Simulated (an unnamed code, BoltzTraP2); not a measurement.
## Strain and the band edges of AgCl (Chlorargyrite)

Wanted: volume and shear deformation potentials of AgCl (Chlorargyrite), with elastic constants from the same runs.

Program: the unnamed code. Level of theory: DFT LDA, scalar-relativistic, plane waves, PAW. Results are calculated unless marked as measured.

The database entry behind the starting cell differs from later determinations by our own check (an axis about 1.4 % short against later determinations), so it need not match the best structure at ambient conditions.

### Step 1. The starting structure

Symmetry: Fm-3m, No. 225, cubic system. Conventional cell: a = 5.470 Å, b = 5.470 Å, c = 5.470 Å, α = 90.00°, β = 90.00°, γ = 90.00°. Nearest to Ag lie 6 Cl at 2.73 Å. Nearest to Cl lie 6 Ag at 2.73 Å. Farther neighbours and most contacts between anions are not listed.

### Step 2. The cell as tabulated

The cell keeps its given size, so that the results do not carry the functional's error in volume. Symmetry or small forces leave the ions in place.

File input.yaml:

```yaml
crystal:
  lattice:
    - [0.0, 2.735, 2.735]
    - [2.735, 0.0, 2.735]
    - [2.735, 2.735, 0.0]
  atoms:
    - { symbol: Ag, position: [0.0, 0.0, 0.0] }
    - { symbol: Cl, position: [0.5, 0.5, 0.5] }
kpoints:
  mp_grid: { grid: [8, 8, 8] }
hamiltonian:
  xc: lda
scf:
  occupations: { method: gaussian, width: 0.02 }
output:
  forces: true
  stress: true
  eigenvalues: true
  populations: true
  write_density: true
  write_potential: true
  elf: true
  volumetric_format: npy
```

Launch:

```console
$ dft run input.yaml --threads 4 --pin off --max-ram 9216MiB --backend cpu --events-out ev --progress --plain --runs-dir out
```

Numbers of over 12 decimals in the logs are rounded to 6 here.

Output:

```text
Engine: dft, aarch64-unknown-linux-gnu
Pseudopotentials: kind: paw
Pseudopotential: Ag, paw, valence charge 19, recommended cutoff 420 eV (normal), Ag.paw
Pseudopotential: Cl, paw, valence charge 7, recommended cutoff 420 eV (normal), Cl.paw
Functional definition: SPW92
  exchange = slater_x
  correlation = pw_c
Crystal: 2 atoms, lattice volume = 40.917 Å³
Basis set: ecut = 420 eV, 821 PW (Γ)
[...]
k-point 1: bands = [... 9 lower, 5.8828, 6.1520, 6.8128, 6.8128, 9.9001, 17.6926, 18.7423, 18.7423]
  k-point 2: bands = [... 9 lower, 6.0266, 6.3079, 7.6352, 7.6352, 11.2594, 16.0573, 17.4094, 17.4094]
  k-point 28: bands = [... 9 lower, 6.3373, 6.3778, 6.3822, 7.1641, 12.5408, 16.1674, 16.1674, 16.2549]
--- Löwdin populations: 2 sites ---
  site symbol       q [e]
     0     Ag     18.4512
     1     Cl      7.4504
  spilling = 0.003783 (of n_electrons = 26.000000)
[key lines of the parts left out:]
SCF converged after 7 iterations
Free energy (F): -8502.895860 eV
Fermi energy:    8.821496 eV
P = ⅓ Tr σ = -3.7715 GPa (-37.715 kbar)
```

The job ended after 0.96 s (4 threads of Arm Neoverse V1, shared host; peak memory 0.3 GiB; 2.3 s of CPU time).

Numbers from this step:

```
free energy                         : -8502.8959 eV
pressure                            : -3.772 GPa
energy per atom                     : -4251.4479 eV
volume per atom                     : 20.46 Å³
VBM k                               : 0, 0, -0.5
CBM k                               : 0, 0, 0
gap on the ground-state mesh        : 0.6125 eV
direct gap on the ground-state mesh : 3.087 eV
```

At this level the gap is 0.61 eV on the k-mesh of the self-consistent run, which can miss the band edges.

### Step 3. Curvature at the band edges

Central differences along 13 directions give the curvature at each extremum. Two step lengths are used, which the caption names.

input.yaml, the sections that differ from step 2:

```yaml
scf:
  occupations: { method: gaussian, width: 0.01 }
  n_extra_bands: 8
output:
  eigenvalues: true
  eigenstates:
    kpoints:
      - [0.0, 0.0, 0.0]
      - [0.0, 0.00348231, 0.00348231]
      - [0.00348231, 0.0, 0.00348231]
      - [0.00348231, 0.00348231, 0.0]
      - [0.002462365, 0.002462365, 0.00492473]
      - [-0.002462365, 0.002462365, 0.0]
      - [0.002462365, 0.00492473, 0.002462365]
      - [-0.002462365, 0.0, 0.002462365]
      [... 98 more points cut here ...]
checkpoint:
  read: start.run
  write: ck
  compress: false
  write_wavefunctions: false
  write_every: 100000
# crystal, kpoints, hamiltonian: as in step 2
```

Output:

```text
[...]
Crystal: 2 atoms, lattice volume = 40.917 Å³
Basis set: ecut = 420 eV, 821 PW (Γ)
Bands: 21, of which v1, the nominal top of the filled ones, is band 13 counted from 1 (12 counted from 0)
Symmetry: 48 space group operations
[...]
k-points: 29 of 512
[...]
--- Band table (eV; the first three rows and the last of 29) ---
  k-point 0: bands = [... 9 lower, 5.8616, 6.0379, 6.0379, 6.0379, 9.1271, 19.0595, 19.0595, 19.0595, ... 4 higher]
  k-point 1: bands = [... 9 lower, 5.8828, 6.1520, 6.8128, 6.8128, 9.9001, 17.6926, 18.7423, 18.7423, ... 4 higher]
  k-point 2: bands = [... 9 lower, 6.0266, 6.3079, 7.6352, 7.6352, 11.2594, 16.0573, 17.4094, 17.4094, ... 4 higher]
  k-point 28: bands = [... 9 lower, 6.3373, 6.3778, 6.3822, 7.1641, 12.5408, 16.1674, 16.1674, 16.2549, ... 4 higher]
[key lines of the parts left out:]
SCF converged after 2 iterations
Free energy (F): -8502.895860 eV
Fermi energy:    8.820986 eV
```

It took 1.5 s on 4 threads; peak memory 0.29 GiB; 4.6 s of CPU time.

Numbers from this step:

```yaml
gap: 0.6125 eV
least_direct_gap_at_the_extrema: 3.089 eV
```

Principal masses from central differences at 0.008 and 0.03 1/Å; none where several bands meet, where no mass tensor could be fitted or where the gap at the point is too small for a parabola. Band extrema:

| band | point | k1 | k2 | k3 | valleys in the zone | degeneracy | E - E_VBM (eV) | direct gap there (eV) | m1 (m_e) | m2 (m_e) | m3 (m_e) | DOS mass of one valley (m_e) | conductivity mass (m_e) | non-parabolicity (1/eV) |
| --- | --- | --- | --- | --- | --- | --- | --- | --- | --- | --- | --- | --- | --- | --- |
| conduction | Γ | 0 | 0 | 0 | 1 | 1 | 0.6125 | 3.089 | 0.246 | 0.246 | 0.246 | 0.246 | 0.246 | - |
| valence | L | 0 | 0 | -0.5 | 4 | 2 | 0 | 3.84 | - | - | - | - | - | - |

The refined gap is 0.613 eV, within a few meV of the value on the ground-state mesh.

### Step 4. Strained cell: uniform, +0.5 %

Uniform scaling of the cell gives the volume potentials and the stiffness against it.

The cell differs from the one that the last finished run ended in (a 3.868 → 3.887 Å, b 3.868 → 3.887 Å, c 3.868 → 3.887 Å).

File input.yaml:

```yaml
crystal:
  lattice:
    - [0.0, 2.748675, 2.748675]
    - [2.748675, 0.0, 2.748675]
    - [2.748675, 2.748675, 0.0]
  atoms:
    - { symbol: Ag, position: [0.0, 0.0, 0.0] }
    - { symbol: Cl, position: [0.5, 0.5, 0.5] }
kpoints:
  mp_grid: { grid: [8, 8, 8] }
hamiltonian:
  xc: lda
scf:
  occupations: { method: gaussian, width: 0.01 }
  n_extra_bands: 7
output:
  forces: true
  stress: true
  eigenvalues: true
  eigenstates:
    kpoints:
      - [0.0, 0.0, 0.0]
      - [0.0, 0.5, 0.0]
      - [0.5, 0.0, 0.0]
      - [0.0, 0.0, 0.5]
      - [0.5, 0.5, 0.5]
  write_potential: true
  volumetric_format: npy
```

Output:

```text
[...]
Crystal: 2 atoms, lattice volume = 41.534 Å³
Basis set: ecut = 420 eV, 869 PW (Γ)
Bands: 20, of which v1, the nominal top of the filled ones, is band 13 counted from 1 (12 counted from 0)
Symmetry: 48 space group operations
[...]
k-points: 29 of 512
[...]
k-point 0: bands = [... 9 lower, 5.6629, 5.8367, 5.8367, 5.8367, 8.8630, 18.8036, 18.8036, 18.8036, ... 3 higher]
  k-point 1: bands = [... 9 lower, 5.6831, 5.9446, 6.5936, 6.5936, 9.6276, 17.4398, 18.4793, 18.4793, ... 3 higher]
  k-point 2: bands = [... 9 lower, 5.8219, 6.0958, 7.3958, 7.3958, 10.9779, 15.7960, 17.1506, 17.1506, ... 3 higher]
  k-point 28: bands = [... 9 lower, 6.1244, 6.1591, 6.1606, 6.9387, 12.2555, 15.9006, 15.9006, 15.9821, ... 3 higher]
[key lines of the parts left out:]
SCF converged after 7 iterations
Free energy (F): -8502.879968 eV
Fermi energy:    8.557066 eV
P = ⅓ Tr σ = -4.4724 GPa (-44.724 kbar)
```

The job ended after 1 s (4 threads; peak memory 0.29 GiB).

From the run's Fermi level; bands 1 to 13 are filled. Levels at the listed points:

```
 k1   k2   k3  band 11 (eV)  band 12 (eV)  band 13 (eV)  band 14 (eV)  band 15 (eV)  band 16 (eV)
  0    0    0         -2.72         -2.72         -2.72         0.306         10.25         10.25
  0  0.5    0        -2.195       -0.3063       -0.3063         3.574         6.152         7.019
0.5    0    0        -2.195       -0.3063       -0.3063         3.574         6.152         7.019
  0    0  0.5        -2.195       -0.3063       -0.3063         3.574         6.152         7.019
0.5  0.5  0.5        -2.195       -0.3063       -0.3063         3.574         6.152         7.019
```

The pressure is -4.47 GPa.

The run ends at a pressure of -4.47 GPa.

### Step 5. Strained cell: uniform, -0.5 %

The opposite sign, so that central differences cancel the even orders.

The cell differs from the one that the last finished run ended in (a 3.887 → 3.849 Å, b 3.887 → 3.849 Å, c 3.887 → 3.849 Å).

Edit input.yaml of step 4 so:

```diff
@@ -2,5 +2,5 @@
   lattice:
-    - [0.0, 2.748675, 2.748675]
-    - [2.748675, 0.0, 2.748675]
-    - [2.748675, 2.748675, 0.0]
+    - [0.0, 2.721325, 2.721325]
+    - [2.721325, 0.0, 2.721325]
+    - [2.721325, 2.721325, 0.0]
   atoms:
```

Output:

```text
[...]
Crystal: 2 atoms, lattice volume = 40.306 Å³
Basis set: ecut = 420 eV, 749 PW (Γ)
Bands: 20, of which v1, the nominal top of the filled ones, is band 13 counted from 1 (12 counted from 0)
Symmetry: 48 space group operations
[...]
k-points: 29 of 512
[...]
k-point 0: bands = [... 9 lower, 6.0634, 6.2435, 6.2435, 6.2435, 9.3978, 19.3205, 19.3205, 19.3205, ... 3 higher]
  k-point 1: bands = [... 9 lower, 6.0856, 6.3632, 7.0364, 7.0364, 10.1792, 17.9498, 19.0098, 19.0098, ... 3 higher]
  k-point 2: bands = [... 9 lower, 6.2347, 6.5239, 7.8794, 7.8794, 11.5471, 16.3234, 17.6730, 17.6730, ... 3 higher]
  k-point 28: bands = [... 9 lower, 6.5540, 6.5988, 6.6096, 7.3935, 12.8320, 16.4390, 16.4390, 16.5330, ... 3 higher]
[key lines of the parts left out:]
SCF converged after 7 iterations
Free energy (F): -8502.908797 eV
Fermi energy:    9.091077 eV
P = ⅓ Tr σ = -3.0036 GPa (-30.036 kbar)
```

Run time: 1 s. Hardware: 4 threads; peak memory 0.29 GiB.

From the run's Fermi level; bands 1 to 13 are filled. Levels at the listed points:

```csv
k1,k2,k3,band 11 (eV),band 12 (eV),band 13 (eV),band 14 (eV),band 15 (eV),band 16 (eV)
0,0,0,-2.848,-2.848,-2.848,0.3068,10.23,10.23
0,0.5,0,-2.283,-0.3071,-0.3071,3.49,6.323,6.957
0.5,0,0,-2.283,-0.3071,-0.3071,3.49,6.323,6.957
0,0,0.5,-2.283,-0.3071,-0.3071,3.49,6.323,6.957
0.5,0.5,0.5,-2.283,-0.3071,-0.3071,3.49,6.323,6.957
```

The pressure is -3.00 GPa.

The run ends at a pressure of -3.00 GPa.

### Step 6. Strained cell: along z, +0.5 %

A stretch along z lowers the symmetry: it can split degenerate edges and shift valleys on the z axis against those on x and y.

The cell differs from the one that the last finished run ended in (a 3.849 → 3.878 Å, b 3.849 → 3.878 Å, c 3.849 → 3.868 Å).

Edit input.yaml of step 5 so:

```diff
@@ -2,5 +2,5 @@
   lattice:
-    - [0.0, 2.721325, 2.721325]
-    - [2.721325, 0.0, 2.721325]
-    - [2.721325, 2.721325, 0.0]
+    - [0.0, 2.735, 2.748675]
+    - [2.735, 0.0, 2.748675]
+    - [2.735, 2.735, 0.0]
   atoms:
```

Output:

```text
[...]
Crystal: 2 atoms, lattice volume = 41.121 Å³
Basis set: ecut = 420 eV, 837 PW (Γ)
Bands: 20, of which v1, the nominal top of the filled ones, is band 13 counted from 1 (12 counted from 0)
Symmetry: 16 space group operations
[...]
k-points: 59 of 512
[...]
k-point 0: bands = [... 9 lower, 5.7960, 5.9643, 5.9643, 5.9824, 9.0387, 18.9656, 18.9781, 18.9781, ... 3 higher]
  k-point 1: bands = [... 9 lower, 5.8192, 6.0825, 6.7386, 6.7401, 9.8089, 17.6078, 18.6358, 18.6727, ... 3 higher]
  k-point 2: bands = [... 9 lower, 5.9597, 6.2369, 7.5480, 7.5619, 11.1653, 15.9693, 17.2941, 17.3522, ... 3 higher]
  k-point 58: bands = [... 9 lower, 6.0014, 6.3050, 6.3050, 6.4081, 10.4522, 16.1803, 16.8999, 19.8698, ... 3 higher]
[key lines of the parts left out:]
SCF converged after 7 iterations
Free energy (F): -8502.890854 eV
Fermi energy:    8.740653 eV
P = ⅓ Tr σ = -4.0092 GPa (-40.092 kbar)
```

The job ended after 1.4 s (4 threads; peak memory 0.32 GiB).

From the run's Fermi level; bands 1 to 13 are filled. Levels at the listed points:

```
 k1   k2   k3  band 11 (eV)  band 12 (eV)  band 13 (eV)  band 14 (eV)  band 15 (eV)  band 16 (eV)
  0    0    0        -2.776        -2.776        -2.758         0.298         10.22         10.24
  0  0.5    0        -2.232       -0.3307       -0.2982         3.539         6.201         6.966
0.5    0    0        -2.232       -0.3307       -0.2982         3.539         6.201         6.966
  0    0  0.5        -2.232       -0.3307       -0.2982         3.539         6.201         6.966
0.5  0.5  0.5        -2.232       -0.3307       -0.2982         3.539         6.201         6.966
```

The run ends at a pressure of -4.01 GPa.

### Step 7. Strained cell: along z, -0.5 %

The opposite sign, so that central differences cancel the even orders.

The cell differs from the one that the last finished run ended in (a 3.878 → 3.858 Å, b 3.878 → 3.858 Å, γ 59.8 → 60.2°).

Edit input.yaml of step 6 so:

```diff
@@ -2,4 +2,4 @@
   lattice:
-    - [0.0, 2.735, 2.748675]
-    - [2.735, 0.0, 2.748675]
+    - [0.0, 2.735, 2.721325]
+    - [2.735, 0.0, 2.721325]
     - [2.735, 2.735, 0.0]
```

Output:

```text
[...]
Crystal: 2 atoms, lattice volume = 40.712 Å³
Basis set: ecut = 420 eV, 813 PW (Γ)
Bands: 20, of which v1, the nominal top of the filled ones, is band 13 counted from 1 (12 counted from 0)
Symmetry: 16 space group operations
[...]
k-points: 59 of 512
[...]
k-point 0: bands = [... 9 lower, 5.9296, 6.0935, 6.1121, 6.1121, 9.2169, 19.1421, 19.1421, 19.1544, ... 3 higher]
  k-point 1: bands = [... 9 lower, 5.9534, 6.2220, 6.8862, 6.8877, 9.9927, 17.7778, 18.8127, 18.8495, ... 3 higher]
  k-point 2: bands = [... 9 lower, 6.0973, 6.3796, 7.7092, 7.7231, 11.3550, 16.1451, 17.4672, 17.5273, ... 3 higher]
  k-point 58: bands = [... 9 lower, 6.1511, 6.4501, 6.4501, 6.5647, 10.6037, 16.3019, 17.1766, 20.0518, ... 3 higher]
[key lines of the parts left out:]
SCF converged after 7 iterations
Free energy (F): -8502.900476 eV
Fermi energy:    8.918724 eV
P = ⅓ Tr σ = -3.5201 GPa (-35.201 kbar)
```

It took 1.5 s on 4 threads; peak memory 0.32 GiB.

From the run's Fermi level; bands 1 to 13 are filled. Levels at the listed points:

```
 k1   k2   k3  band 11 (eV)  band 12 (eV)  band 13 (eV)  band 14 (eV)  band 15 (eV)  band 16 (eV)
  0    0    0        -2.825        -2.807        -2.807        0.2982         10.22         10.22
  0  0.5    0        -2.261       -0.3312       -0.2984         3.511         6.258         6.945
0.5    0    0        -2.261       -0.3312       -0.2984         3.511         6.258         6.945
  0    0  0.5        -2.261       -0.3312       -0.2984         3.511         6.258         6.945
0.5  0.5  0.5        -2.261       -0.3312       -0.2984         3.511         6.258         6.945
```

The run ends at a pressure of -3.52 GPa.

### Step 8. Strained cell: shear along [111], +0.5 %

A shear along [111] gives the trigonal potential and C44.

The cell differs from the one that the last finished run ended in (a 3.858 → 3.887 Å, b 3.858 → 3.887 Å, c 3.868 → 3.887 Å, α 59.9 → 59.3°, β 59.9 → 59.3°, γ 60.2 → 59.3°).

Edit input.yaml of step 7 so:

```diff
@@ -2,5 +2,5 @@
   lattice:
-    - [0.0, 2.735, 2.721325]
-    - [2.735, 0.0, 2.721325]
-    - [2.735, 2.735, 0.0]
+    - [0.02735, 2.748675, 2.748675]
+    - [2.748675, 0.02735, 2.748675]
+    - [2.748675, 2.748675, 0.02735]
   atoms:
```

Output:

```text
[...]
Crystal: 2 atoms, lattice volume = 40.914 Å³
Basis set: ecut = 420 eV, 809 PW (Γ)
Bands: 20, of which v1, the nominal top of the filled ones, is band 13 counted from 1 (12 counted from 0)
Symmetry: 12 space group operations
[...]
k-points: 65 of 512
[...]
k-point 0: bands = [... 9 lower, 5.8645, 5.9908, 6.0637, 6.0637, 9.1274, 18.9452, 19.1187, 19.1187, ... 3 higher]
  k-point 1: bands = [... 9 lower, 5.8880, 6.1573, 6.8006, 6.8258, 9.9033, 17.7241, 18.6565, 18.8039, ... 3 higher]
  k-point 2: bands = [... 9 lower, 6.0356, 6.3126, 7.6347, 7.6404, 11.2609, 16.0817, 17.3314, 17.4494, ... 3 higher]
  k-point 64: bands = [... 9 lower, 6.2333, 6.5581, 8.5031, 8.5031, 12.4095, 14.9909, 15.9116, 15.9116, ... 3 higher]
[key lines of the parts left out:]
SCF converged after 7 iterations
Free energy (F): -8502.895658 eV
Fermi energy:    8.828914 eV
P = ⅓ Tr σ = -3.7738 GPa (-37.738 kbar)
```

Run time: 1.6 s. Hardware: 4 threads; peak memory 0.33 GiB; 5 s of CPU time.

From the run's Fermi level; bands 1 to 13 are filled. Levels at the listed points:

| k1 | k2 | k3 | band 11 (eV) | band 12 (eV) | band 13 (eV) | band 14 (eV) | band 15 (eV) | band 16 (eV) |
| --- | --- | --- | --- | --- | --- | --- | --- | --- |
| 0 | 0 | 0 | -2.838 | -2.765 | -2.765 | 0.2985 | 10.12 | 10.29 |
| 0 | 0.5 | 0 | -2.236 | -0.3208 | -0.2987 | 3.507 | 6.251 | 6.892 |
| 0.5 | 0 | 0 | -2.236 | -0.3208 | -0.2987 | 3.507 | 6.251 | 6.892 |
| 0 | 0 | 0.5 | -2.236 | -0.3208 | -0.2987 | 3.507 | 6.251 | 6.892 |
| 0.5 | 0.5 | 0.5 | -2.271 | -0.3258 | -0.3258 | 3.581 | 6.162 | 7.083 |

The run ends at a pressure of -3.77 GPa.

(Continued in part 2 of 2.)

[Launcher and loader lines and one remark on files are left out of these logs.]

[Logs are printed without paths, hosts, clocks, repeated set-up lines and the standing remarks that a program may print on its own settings, such as how far it seeks lower states.]

[Hosts, paths, dates, database ids (printed as entryN), source tags and the programs' standing remarks are cut or masked in the printed files.]
